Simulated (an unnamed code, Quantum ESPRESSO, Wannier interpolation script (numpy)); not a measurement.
# Spin Hall response of IrPt, part 2 of 2

Aim: the intrinsic spin Hall conductivity of IrPt and its change with filling.

unnamed code; PBE, plane waves, spinors with spin–orbit coupling; Wannier interpolation.

So far. Step 2 (The state with spin–orbit coupling): The run, held to time reversal, converged; its Fermi energy lies at 23.80 eV on this program's zero. Step 3 (The Wannier set): The run wrote the overlaps, projections and energies for the next step.

## Step 4: Interpolation on dense meshes

Level of this step: Wannier interpolation of PBE plane-wave DFT on spinors with spin-orbit coupling, norm-conserving fully relativistic potentials; rigid bands, intrinsic parts (Wannier interpolation script (numpy)).

Now the model is summed over the zone. Several meshes show the convergence; the finer ones use the symmetry of the state to skip equivalent points.

A script picks the subspace from the projections, lowers the spread by a short descent, and takes spin and orbital operators from the orthonormalised projections. Pairs of states closer than 0.02 eV are damped in the spin and orbital sums (the key broadening serves the optics alone). Meshes are rounded to multiples of the Wannier mesh, and the results are averaged over the point group, which imposes its zeros and equalities. The tops of the windows are set anew from the energies on the Wannier mesh. The key l_leaves_out drops the listed p shells from the orbital operator. 

berry.in

```
seed = w
model = projections
fermi_energy = 23.79979
temperature = 300
threads = 4
electrons = 19
meshes = 18 18 18  42 42 42  66 66 66
reduce_mesh = true
outer_window = 13.22 63.97
frozen_window = 13.22 26.80
subspace_iterations = 15
spread_steps = 150
start = atomic
l_leaves_out = 2 5  # p shells of the metals
broadening = 0.1
bands_file = bands.tsv
path = 0 0 0  0.5 0.5 0.5  0.81205368 0.18794632 0.5  0.5 -0.18794632 0.18794632  0.5 -0 -0  0 0 0
check_window = 1.5
```

Started as:

```
> python berry.py berry.in
```

The log of the run:

```text
Wannier interpolation of Berry-phase quantities

 bands 88, functions 36, k-points 216 (6 6 6), neighbours 8
 states in the outer window: 64 to 70; frozen: 20 to 24
 subspace: Omega_I = 30.5894 A^2 after 15 iterations; least singular value of the projections 5.89e-02; spread descent 88 steps; share on the trial orbitals 0.9897
 total spread 49.2695 A^2
   n      centre (A)                     spread (A^2)
   1   -0.0004   -0.0010   -0.0005     1.5764
   2    0.0007    0.0015    0.0006     1.5764
   3    0.0000    0.0001    0.0009     2.2214
   4    0.0000   -0.0001   -0.0011     2.2214
   5    0.0005    0.0000    0.0000     2.1875
   6   -0.0008    0.0000    0.0000     2.1875
[...]
sums are averaged over 24 operations of the point group (12 with time reversal)
 Fermi level of the model for 19 electrons at 300 K: 23.8139 eV (+14 meV from the typed one)

 bands on the path within 1.5 eV of the Fermi level: miss against the run's own, r.m.s. 1.9 meV, largest 13 meV (812 levels)
 model ready after 40 s

 anomalous Hall conductivity at the Fermi level (S/cm)
   mesh            T = 0: yz          zx          xy    |  T: yz          zx          xy       seconds   points summed
   18   18   18          0.0         0.0         0.0  |         0.0         0.0         0.0       3.9      5832
   42   42   42          0.0         0.0         0.0  |         0.0         0.0         0.0       6.1      9504
   66   66   66          0.0         0.0         0.0  |         0.0         0.0         0.0      19.7     31536
 mesh 18 18 18: spin Hall z:xy x:yz y:zx     772.2    1326.3    1056.1; orbital    2702.9    2860.1    3119.8; Nernst   0.000   0.000   0.000
 mesh 42 42 42: spin Hall z:xy x:yz y:zx     730.9    1244.0     990.0; orbital    2706.0    2889.4    3128.0; Nernst   0.000   0.000   0.000
 mesh 66 66 66: spin Hall z:xy x:yz y:zx     741.1    1257.5    1001.1; orbital    2709.5    2881.6    3127.2; Nernst   0.000   0.000   0.000
 largest part removed by the averaging on the shifted mesh 18 18 18 (noise of model and mesh): ahc 0, shc 41, ohc 93

 at the Fermi level, T = 300 K: states below 19.002, density of states 2.677 /eV a cell
[...]
plasma energies xx yy zz (eV):    7.239    7.239    7.288
[...]
spin Hall conductivity ((hbar/e) S/cm); rows current, columns field
   x       -14.8        0.0        0.0
             0.0       14.8     1257.5
             0.0    -1001.1        0.0
   y         0.0       14.8    -1257.5
            14.8        0.0        0.0
          1001.1        0.0        0.0
   z         0.0      741.1        0.0
          -741.1        0.0        0.0
             0.0        0.0        0.0
 orbital (atom-centred) Hall conductivity ((hbar/e) S/cm); rows current, columns field
   x       285.6        0.0        0.0
             0.0     -285.6     2881.6
             0.0    -3127.2        0.0
   y         0.0     -285.6    -2881.6
          -285.6        0.0        0.0
          3127.2        0.0        0.0
   z         0.0     2709.5        0.0
         -2709.5        0.0        0.0
             0.0        0.0        0.0
[...]
done after 70 s
```

Elapsed: 70 s, on 4 threads of Arm Neoverse V2, shared host; peak memory 1 GiB; 2.8 min of CPU time.

The model follows the run's bands within 1.5 eV of the Fermi energy to 1.9 meV r.m.s. and 13 meV at worst, inside the 50 and 400 meV that were set as limits.

Wannier model against the run's bands. The electronic bands at the labelled points (eV, zero at the Fermi level of the self-consistent run; # counts the bands kept):

| point | #17 | #18 | #19 | #20 | #21 | #22 | #23 | #24 |
| --- | --- | --- | --- | --- | --- | --- | --- | --- |
| Γ | -1.26 | -1.26 | -0.70 | -0.70 | 0.19 | 0.19 | 0.79 | 0.79 |
| 0.53 of the way | -1.58 | -1.58 | -1.46 | -1.46 | -0.34 | -0.34 | 0.19 | 0.19 |
| T | -2.02 | -2.02 | -1.44 | -1.44 | -0.96 | -0.96 | -0.41 | -0.41 |
| 0.47 of the way | -1.57 | -1.57 | -0.97 | -0.97 | 0.63 | 0.63 | 0.78 | 0.78 |
| H2 | -0.16 | -0.16 | 0.35 | 0.35 | 5.15 | 5.15 | 5.32 | 5.32 |
| 0.47 of the way | -0.29 | -0.29 | 0.25 | 0.25 | 4.71 | 4.71 | 5.71 | 5.71 |
| H0 | -0.16 | -0.16 | 0.35 | 0.35 | 5.15 | 5.15 | 5.32 | 5.32 |
| 0.53 of the way | -0.26 | -0.26 | 0.03 | 0.03 | 3.68 | 3.68 | 4.12 | 4.12 |
| L | -0.13 | -0.13 | 1.06 | 1.06 | 2.84 | 2.84 | 3.68 | 3.68 |
| 0.47 of the way | -1.64 | -1.64 | -0.50 | -0.50 | -0.19 | -0.19 | 4.25 | 4.25 |
| Γ | -1.26 | -1.26 | -0.70 | -0.70 | 0.19 | 0.19 | 0.79 | 0.79 |

The same for DFT:

| point | #17 | #18 | #19 | #20 | #21 | #22 | #23 | #24 |
| --- | --- | --- | --- | --- | --- | --- | --- | --- |
| Γ | -1.26 | -1.26 | -0.70 | -0.70 | 0.19 | 0.19 | 0.79 | 0.79 |
| T | -2.02 | -2.02 | -1.44 | -1.44 | -0.96 | -0.96 | -0.41 | -0.41 |
| H2 | -0.16 | -0.16 | 0.35 | 0.35 | 5.08 | 5.08 | 5.26 | 5.26 |
| H0 | -0.16 | -0.16 | 0.35 | 0.35 | 5.08 | 5.08 | 5.26 | 5.26 |
| L | -0.13 | -0.13 | 1.06 | 1.06 | 2.84 | 2.84 | 3.62 | 3.62 |
| Γ | -1.26 | -1.26 | -0.70 | -0.70 | 0.19 | 0.19 | 0.79 | 0.79 |

On the meshes from coarse to fine the spin Hall component z:xy at 300 K reads 772, 731 and 741 (hbar/e) S/cm. The last step changes it by about 1 %, so at the Fermi energy the sum has settled for this model.

T = 300 K, mesh [66, 66, 66]. The spin Hall conductivity by shift of the Fermi energy, zero at the neutral filling; values in (hbar/e) S/cm:

```
shift of the Fermi energy (eV)  z:xy   x:yz   y:zx
                         -1.50  -410   -266   -328
                         -1.35  -232   -370   -330
                         -1.20  10.1   -310   -259
                         -1.05   113   -233   -157
                         -0.95   202   -186  -81.7
                         -0.80   360   -119   24.9
                         -0.65   544  -35.3    109
                         -0.50   725   54.9    164
                         -0.35   904    256    299
                         -0.20   683    648    570
                         -0.05   656   1102    890
                          0.00   741   1258   1001
                          0.05   830   1397   1096
                          0.20  1140   1777   1367
                          0.35  1494   2069   1682
                          0.50  1730   2164   1892
                          0.65  1785   2030   1844
                          0.80  1758   1888   1688
                          0.95  1685   1883   1558
                          1.05  1619   1894   1546
                          1.20  1507   1712   1428
                          1.35  1336   1412   1271
                          1.50  1137   1178   1099
```

## Step 5: Size in conductance quanta

The volume an atom is 15.11 Å³, and its cube root, d = 2.47 Å, serves as a length scale. One conductance quantum over that length gives (e²/h)/d = 3.874×10⁻⁵ S / 2.47×10⁻⁸ cm = 1568 S/cm. The computed 741 (ħ/e) × S/cm is 0.47 of that. For a sample with a resistivity of 50 μΩ cm (σ = 2×10⁴ S/cm, a value assumed for the example) the spin Hall angle, θ = (2e/ħ) σ_s/σ, would be 2 × 741/20000 = 7.4 %; authors who leave out the factor 2 quote half of that.

## Step 6: Summary of results

| Property | Result |
| --- | --- |
| spin Hall conductivity z:xy (spin:current,field) at 300 K | 741 (hbar/e) S/cm |
| Wannier functions | 36, miss along the path 1.9 meV r.m.s. near the Fermi energy |

What this shows: The spin Hall conductivity z:xy is 741 (hbar/e) S/cm, a sizeable value. Within ±1.0 eV this spin Hall component is largest in size, about 1788, with the Fermi energy shifted by 0.70 eV; away from zero shift the mesh wasn't checked. The largest component of the tensor is another one, x:yz with 1258 on the last mesh and 1244 on the one before. Along the transition series the intrinsic spin Hall conductivity tends to be negative up to about seven s and d electrons an atom and positive beyond, following the sign of L·S. This crystal has 9.5, and its sign follows the trend. Only the intrinsic part is computed; wherever there are carriers, scattering adds side-jump and skew parts of either sign. The cell comes from a database of computed structures and need not be a phase that has been made.

[Logs and program files are shortened in this print: banners, set-up blocks, solver, clock and traceback lines can be left out without a mark of their own.]

[Logs are printed without paths, hosts, clocks, repeated set-up lines and the standing remarks that a program may print on its own settings, such as how far it seeks lower states.]

[Hosts, paths, dates, database ids (printed as entryN), source tags and the programs' standing remarks are cut or masked in the printed files.]

[Where a cell is said to come from a database of computed structures, the database is the Materials Project.]

[Lattice constants of own cells that a recipe calls measured were typed without a cited source.]

[This study's Quantum ESPRESSO runs used version 7.5.]
